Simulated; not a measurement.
# Charge state −1 of V_F (site 2) in CsCaF3 (Pm-3m), part 2 of 2

Wanted: the geometry of V_F (site 2) at charge −1 in CsCaF3 (Pm-3m), and the states that it brings. We take a cell of 60 host atoms with 1 F taken out.

Plane-wave PAW DFT, PBEsol and r2SCAN; relaxation and single points of a defect supercell at fixed charge in a uniform background.

So far: The starting structure; Geometry, PBEsol.

## Step 3: Single point on the relaxed structure

Level of this step: plane-wave PAW DFT, PBEsol; single point of a charged defect supercell on the structure relaxed with PBEsol.

Defect states can disperse in a cell of this size, so the energy is taken again at a 2×2×2 shifted mesh, on the relaxed structure. This run also reports how far each state near the gap is spread.

The sampling is now a 2×2×2 shifted mesh.

qm1.point/input.yaml reads:

```yaml
crystal:
  checkpoint: "../qm1.relax.run"
  host: checkpoint
total_charge: -1
basis:
  ecutwfc: 420
  xc_grid: 2
hamiltonian:
  xc: pbesol
kpoints:
  mp_grid: { grid: [2, 2, 2], shift: [0.5, 0.5, 0.5] }
scf:
  occupations: { method: fermi_dirac, width: 0.01 }
  max_iter: 80
output:
  forces: true
  eigenvalues: true
  charged_corrections:
    epsilon: 2.41
    static_epsilon: 9.75
    defect_position: [0.666667, 0.416667, 0.5]
  eigenstates: { localisation: true }
  populations: true
  band_densities: [{ bands: [v1, v1] }, { bands: [c1, c1] }]
  write_density: true
  write_potential: true
  volumetric_format: npy
  elf: true
checkpoint:
  read: "../qm1.relax.run"
  write: "../qm1.point.run"
  compress: false
  write_wavefunctions: false
  write_every: 100000
```

Launch:

```
$ dft run input.yaml --threads 4 --pin off --max-ram 7536MiB --backend cpu --events-out ev --progress --plain --runs-dir out
```

Numbers of over 12 decimals in the logs are rounded to 6 here.

The log of the run:

```text
[...]
crystal.checkpoint: the structure is that of <dir>, a `relax` run, at its step 5: its result, under pbesol at a charge of -1 e; 59 atoms read, 0 with a starting moment; crystal.structure_sha256 for this input is
[...]
Crystal: 59 atoms, lattice volume = 1088.937 Å³
Basis set: ecut = 420 eV, 21293 PW (Γ), exchange–correlation on 144×180×128 points (8 copies of the dense FFT grid, shifted against one another)
Bands: 296, of which v1, the nominal top of the filled ones, is band 237 counted from 1 (236 counted from 0)
Symmetry: 1 space group operations
[...]
k-points: 4 of 8 (time reversal used)
[...]
Stability of the state it starts from, as read at its close in the unpolarized treatment: not read negative (Ritz values of 1 − χ₀K, real part plus size of imaginary part, from 1.0 to 1.5, by its mixing steps under no symmetry)
[...]
iter 1 solved again at ethr=7.41e-7 eV; its pass at ethr=3.10e-3 eV (dr2=3.51e-3 eV) is discarded
[...]
SCF iter   7: F=-116665.105075 eV  HF=-116665.105075 eV  |F-HF|=1.69e-8  |Δ(HF+E_count)|=   3.03e-9  Δρ=1.96e-6  dr2=2.86e-8  ethr=2.11e-11  ⟨swp⟩=10.0  Hψ=7704  notcnv=0
SCF 1 converged in 7 iterations: F = -116665.105075 eV  dr2 = 2.86e-8
[...]
SCF converged after 7 iterations
Free energy (F): -116665.105075 eV
[...]
Internal energy: -116665.105075 eV  (E = F + TS)
E sigma→0 (E₀):  -116665.105075 eV
Fermi energy:    9.774635 eV
[...]
--- Forces (eV/Å), atoms counted from 1 ---
  atom   1  Cs     0.00332812    -0.00246485     0.00064339
  atom   2  Cs    -0.00014853    -0.00500572     0.00185625
  [... 3 atoms left out ...]
  atom   6  Ca     0.00007131     0.00164036    -0.02647338
  [... 10 atoms left out ...]
  atom  17  Cs     0.01668072    -0.00805244    -0.00763860
  atom  18  Cs     0.00556706    -0.00519617    -0.00294008
  [... 2 atoms left out ...]
  atom  21  Ca     0.00129309     0.00074301     0.02332084
  [... 2 atoms left out ...]
  atom  24  F     -0.01374029     0.00016869    -0.00331195
  [... 1 atom left out ...]
  atom  26  F      0.00221352     0.01013746    -0.00128667
  [... 18 atoms left out ...]
  atom  45  Cs    -0.01736293     0.00945566     0.00433262
  [... 1 atom left out ...]
  atom  47  Cs    -0.00548918     0.00782480     0.00148678
  [... 4 atoms left out ...]
  atom  52  F      0.01326293    -0.00027710    -0.00219592
  [... 3 atoms left out ...]
  atom  56  F      0.00115388    -0.01145007    -0.00687460
  [... 3 atoms left out ...]
  max |Σ_I F_I| component: 4.13e-6 eV/Å
--- Charged-cell corrections in eV (Makov–Payne, q = -1.000 e, ε = 2.410 of the electrons, 9.750 with the ions) ---
[...]
E_corr1          = +0.806253  (monopole, q²α_M/2εL)
  F Makov-Payne    = n/a  (the rows are of the electrons' constant alone; dft place-levels tells what screens the charge)
[...]
--- Band table (eV) ---
[...]
[... further k-points left out ...]
--- Löwdin populations: 59 sites ---
  site symbol       q [e]
     0     Cs      8.1205
     1     Cs      8.1217
  [... 3 atoms left out ...]
     5     Ca      8.5121
  [... 10 atoms left out ...]
    16     Cs      8.2506
    17     Cs      8.2497
  [... 2 atoms left out ...]
    20     Ca      8.5118
  [... 2 atoms left out ...]
    23      F      7.7744
  [... 1 atom left out ...]
    25      F      7.7744
  [... 18 atoms left out ...]
    44     Cs      8.2509
  [... 1 atom left out ...]
    46     Cs      8.2495
  [... 4 atoms left out ...]
    51      F      7.7744
  [... 3 atoms left out ...]
    55      F      7.7743
  [... 3 atoms left out ...]
  spilling = 0.009326 (of n_electrons = 474.000000)
--- Band densities, each state counted as filled ---
  window                                       electrons  max residual (eV)  cut levels
  bands: [v1, v1]                               2.000000             2.5e-9           0
  bands: [c1, c1]                               2.000000             2.8e-4           0
```

The job ended after 94 s (4 threads of Arm Neoverse V2, shared host; peak memory 5.2 GiB; 6.1 min of CPU time).

In the SCF lines HF is the Harris–Foulkes energy and dr2 the Hartree energy of the density residual, in eV; the loop may stop once dr2 is under the threshold and the program's other checks hold. Hψ counts applications of the Hamiltonian.

Under PBEsol at a 2×2×2 shifted mesh the largest force component on this structure is 0.03 eV/Å.

States next to the filling edge at the first k-point, on the run's own zero (eigenstates.tsv). The participation number counts the atoms that a state is spread over, of 59; bands count from 0.

| spin | band | energy (eV) | occupation | participation | largest share on | share |
| --- | --- | --- | --- | --- | --- | --- |
| both | 231 | 2.546 | 2.00 | 20.9 | F52 | 0.09 |
| both | 232 | 2.554 | 2.00 | 17.3 | F15 | 0.13 |
| both | 233 | 2.579 | 2.00 | 16.0 | F9 | 0.09 |
| both | 234 | 2.799 | 2.00 | 2.0 | F15 | 0.70 |
| both | 235 | 2.805 | 2.00 | 2.0 | F15 | 0.69 |
| both | 236 | 9.216 | 2.00 | 7.8 | Ca6 | 0.23 |
| both | 237 | 10.408 | 0.00 | 51.1 | Cs17 | 0.03 |
| both | 238 | 10.764 | 0.00 | 32.3 | Ca6 | 0.07 |
| both | 239 | 10.917 | 0.00 | 22.9 | Ca6 | 0.09 |
| both | 240 | 11.041 | 0.00 | 33.3 | Ca6 | 0.07 |
| both | 241 | 11.153 | 0.00 | 41.1 | Ca6 | 0.05 |

Under PBEsol at the first k-point of a 2×2×2 shifted mesh, the highest filled state is spread over 8 of 59 atoms, and the lowest empty one, 1.19 eV above it, is spread over 51 of 59 atoms.

Valence electrons by atom (Löwdin), nearest atoms first, with the excess over far atoms of the same element, which can also hold differences between inequivalent host sites (the log counts sites from 0):

| atom | distance from the centre (Å) | electrons | excess |
| --- | --- | --- | --- |
| Ca21 | 2.18 | 8.512 | 0.250 |
| Ca6 | 2.19 | 8.512 | 0.250 |
| Cs47 | 3.21 | 8.249 | 0.129 |
| Cs18 | 3.21 | 8.250 | 0.129 |
| Cs45 | 3.22 | 8.251 | 0.130 |
| Cs17 | 3.22 | 8.251 | 0.130 |
| F26 | 3.28 | 7.774 | 0.006 |
| F56 | 3.28 | 7.774 | 0.006 |

Smooth density of the highest filled band in the bc plane at fractional x = 0.667, through the centre, with atoms of Cs and Ca and F within 0.45 Å of it.

Ten steps, logarithmic in the rise over the least value, from '0' (-0.002 Å⁻³) to '9' (0.095 Å⁻³), each cell a mean:
```
222222222222236852222222222222222222
222222222222234432222222222222222222
222222222222344543322222222222222222
222222222222357764322222222222222222
222222222222247863222222222222222222
222222222222357764222222222222222222
222222222333368875233222222222222222
232222222345545544544322222222222222
333322332456788887765323322333322222
344433552467899999875335433443322222
345533553578999999876346424554323332
345640453578999999886345215654346653
345541553578999999886355325654335552
345433553478899999876346434544322222
334323442467889998765334423333322222
333222222456666666654322222333222222
222222222334356764343322222222222222
222222222222368875222222222222222222
222222222222247863222222222222222222
222222222222357864322222222222222222
222222222223346654322222222222222222
222222222222333433222222222222222222
222222222222235642222222222222222222
222222222222236852222222222222222322
```
Columns run along b (12.7 Å), rows up along c (9.0 Å). Atoms in or near the plane, at fractional coordinates: Cs at (0.17, 0.00), Ca at (0.42, 0.26), F at (0.42, 0.00), Cs at (0.16, 0.50), Ca at (0.42, 0.74), Cs at (0.66, 0.00), Ca at (0.92, 0.25), F at (0.92, 0.00), Cs at (0.67, 0.50), Ca at (0.92, 0.75), F at (0.92, 0.50).

Smooth density of the lowest empty band in the bc plane at fractional x = 0.667, through the centre, with atoms of Cs and Ca and F within 0.45 Å of it.

Ten steps, logarithmic in the rise over the least value, from '0' (0.01 × 1e-2 Å⁻³) to '9' (1.70 × 1e-2 Å⁻³), each cell a mean:
```
442377654022116740221255676034328961
554146653232102310232245663245423423
555422223333112321233322212455542134
565554444433247863234444445566542224
556666555443369984334455666665425643
456666665443468985444556666655337752
455666665444467775444556666655436752
555556655444556665444455655555533324
555434444455678877654444433455542134
444345542456788887765325544345431023
345677653567788888776445677544326741
345886454577888888776545588753249971
345787554567888888776445578644238861
444566642467788888765335666444423323
554323443456778887654334422455532134
555555554445567776544455555555531124
555666665444456665444556666555425643
456666665444468875444556666655337752
556666655443469985334556666665436752
566655554443258973334445555665533434
565532233333225541233332234556542135
554224432333101200233234441355531124
453267653122104530232246675145416742
442477554022126750221145677134339971
```
Columns run along b (12.7 Å), rows up along c (9.0 Å). Atoms in or near the plane, at fractional coordinates: Cs at (0.17, 0.00), Ca at (0.42, 0.26), F at (0.42, 0.00), Cs at (0.16, 0.50), Ca at (0.42, 0.74), Cs at (0.66, 0.00), Ca at (0.92, 0.25), F at (0.92, 0.00), Cs at (0.67, 0.50), Ca at (0.92, 0.75), F at (0.92, 0.50).

Electrostatic potential energy in the bc plane at fractional x = 0.667, through the centre, with atoms of Cs and Ca and F within 0.45 Å of it. With pseudopotentials it is smooth inside the atoms' cores, unlike the true potential.

Ten even steps from '0' (-41 eV) to '9' (11 eV), each cell a mean:
```
998644544799971139998544444799971039
999754445899997689998744446899997689
999876668999998899999876678999998889
999998889999886678999998889999875568
899999999999851136899999999999741026
899999999999720004899999999998720004
899999999999720005899999999999730005
899999999999852137899999999999863247
999987788999987788999987788999987788
999854457899999999999864456899998899
998644445899999999999744444799984259
998545544799999999998645544699961028
998544544799999999998644544799971139
998744446899999999999754445899997689
999876678999998889999876668999998889
999998899999875468999998889999876568
899999999999740015899999999999741026
899999999999720004899999999998720004
899999999999730015899999999999730005
899999999999864357999999999999863247
999987788999988889999987788999987788
999865456899998899999864457899998899
998744444799984369998644445899984369
998644544689961028998545544799960028
```
Columns run along b (12.7 Å; values clipped at the 3rd and 97th percentile), rows up along c (9.0 Å). Atoms in or near the plane, at fractional coordinates: Cs at (0.17, 0.00), Ca at (0.42, 0.26), F at (0.42, 0.00), Cs at (0.16, 0.50), Ca at (0.42, 0.74), Cs at (0.66, 0.00), Ca at (0.92, 0.25), F at (0.92, 0.00), Cs at (0.67, 0.50), Ca at (0.92, 0.75), F at (0.92, 0.50).

## Step 4: Single point on the relaxed structure, r2SCAN

r2SCAN on the same structure is run to see how far the result rests on the functional, though not on the errors that semilocal functionals share; the sampling changes too, to one point at (¼, ¼, ¼), so differences hold both changes.

The sampling is now one point at (¼, ¼, ¼).

qm1.r2scan/input.yaml reads:

```yaml
crystal:
  checkpoint: "../qm1.relax.run"
  host: checkpoint
total_charge: -1
basis:
  ecutwfc: 500
  xc_grid: 2
hamiltonian:
  xc: r2scan
kpoints:
  mp_grid: { grid: [1, 1, 1], shift: [0.25, 0.25, 0.25] }
scf:
  occupations: { method: fermi_dirac, width: 0.01 }
  max_iter: 80
output:
  forces: true
  eigenvalues: true
  charged_corrections:
    epsilon: 2.41
    static_epsilon: 9.75
    defect_position: [0.666667, 0.416667, 0.5]
checkpoint:
  write: "../qm1.r2scan.run"
  compress: false
  write_wavefunctions: false
  write_every: 100000
```

The log of the run:

```text
[...]
Crystal: 59 atoms, lattice volume = 1088.937 Å³
Basis set: ecut = 500 eV, 27587 PW (Γ), exchange–correlation on 150×192×144 points (8 copies of the dense FFT grid, shifted against one another)
Bands: 296, of which v1, the nominal top of the filled ones, is band 237 counted from 1 (236 counted from 0)
Symmetry: 1 space group operations
[...]
k-points: 1
[...]
SCF iter   1: F=—  HF=-118538.811843 eV  |F-HF|=—  |Δ(HF+E_count)|=         —  Δρ=8.70e-3  dr2=3.98e0  dr2_τ=9.34e-1  ethr=1.77e-3  ⟨swp⟩=10.0  Hψ=1554  notcnv=0  defer=24
[...]
SCF iter   3: F=—  HF=-118538.948787 eV  |F-HF|=—  |Δ(HF+E_count)|=   5.85e-1  Δρ=2.28e-3  dr2=5.39e-2  dr2_τ=3.94e-3  ethr=3.52e-4  ⟨swp⟩=4.0  Hψ=483  notcnv=0  defer=31
[...]
atom   1  Cs     0.00228546    -0.00606547     0.00108523
  atom   2  Cs    -0.01285899    -0.02049804     0.00161149
  [... 3 atoms left out ...]
  atom   6  Ca     0.00066839     0.00117080     0.13538106
  [... 10 atoms left out ...]
  atom  17  Cs     0.03724726     0.01975796    -0.00617660
  atom  18  Cs    -0.02141360     0.02243265    -0.00193937
  [... 2 atoms left out ...]
  atom  21  Ca     0.00103265     0.00114868    -0.13691945
  [... 2 atoms left out ...]
  atom  24  F      0.02235279    -0.00086839     0.00477891
  [... 1 atom left out ...]
  atom  26  F      0.00173600    -0.02581594     0.00828322
  [... 18 atoms left out ...]
  atom  45  Cs    -0.03797354    -0.01808278     0.00196651
  [... 1 atom left out ...]
  atom  47  Cs     0.02189542    -0.01847110     0.00028387
  [... 4 atoms left out ...]
  atom  52  F     -0.02296231     0.00040456     0.00611044
  [... 3 atoms left out ...]
  atom  56  F      0.00115457     0.02624334     0.00563249
  [... 3 atoms left out ...]
  max |Σ_I F_I| component: 4.33e-2 eV/Å
[...]
E_corr1          = +0.806253  (monopole, q²α_M/2εL)
[...]
--- Band table (eV) ---
[...]
[key lines of the parts left out:]
SCF converged after 10 iterations
Free energy (F): -118538.947975 eV
Fermi energy:    10.257981 eV
```

Wall time 36 s (4 threads); peak memory 2.6 GiB.

Under r2SCAN at one point at (¼, ¼, ¼) the largest force component on this structure is 0.14 eV/Å, so it isn't at rest in these settings. Filled and empty levels lie 1.46 eV apart, against 1.15 eV under PBEsol at the same k-points.

From the caveats of place-levels on the PBEsol run of this state at a 2×2×2 shifted mesh, each cut to its opening words:

- charge −1: its displacements don't fall off away from the defect: farther atoms stand 0.049 Å off the host's places

## Step 5: Results

| Property | Result |
| --- | --- |
| charge | −1 |
| total moment | none, the run has no spin polarisation |
| energy gained in the first finished relaxation of this state as set up | 0.58 eV, from the randomly displaced start |
| largest displacement from the ideal sites (PBEsol) | 0.13 Å |
| atoms nearest to the centre (PBEsol) | Ca 2.18, Ca 2.19, Cs 3.21, Cs 3.21, Cs 3.22, Cs 3.22 Å |
| correction by place-levels, image charge and alignment (PBEsol) | 0.26 eV |
| highest filled state at the first k-point | spread over 8 of 59 atoms |
| lowest empty state at the first k-point | 1.19 eV above it, spread over 51 of 59 atoms |

**Reading.** At charge −1 the cell relaxes by 0.58 eV from its start (a figure that depends in part on that start) in its first finished relaxation; after the last one (PBEsol) atoms stand up to 0.13 Å from the ideal sites; at the first k-point the highest filled state is spread over 8 of 59 atoms and the lowest empty one lies 1.19 eV above it. place-levels (PBEsol) holds charge −1 at 0 μB, and puts (0/−1) at 6.86 eV above the valence top, with a gap of 7.10 eV. The energy fell by 0.584 eV from the randomly displaced start; against the sites as typed, F11 ends farthest off, by 0.13 Å, once the mean shift is taken out. Against a neutral run at the same places, place-levels reads the difference in charge as narrow (1.34 Å where it is widest against the cell, wide from 1.65 Å); the carrier so read can be that of either run. Limits: the images are only 9.0 Å apart; PBEsol makes the gap too small and tends to spread out bound carriers; spin–orbit coupling, which can matter with heavy atoms, is left out.

[Logs are printed without paths, hosts, clocks, repeated set-up lines and the standing remarks that a program may print on its own settings, such as how far it seeks lower states.]

[Hosts, paths, dates, database ids (printed as entryN), source tags and the programs' standing remarks are cut or masked in the printed files.]

[A defect's name tells the site on which it was built; relaxed atoms can leave that site.]

[For some hosts the program warned that the k-mesh of the response run may be too coarse for force constants and the static dielectric constant; such warnings are not shown here.]
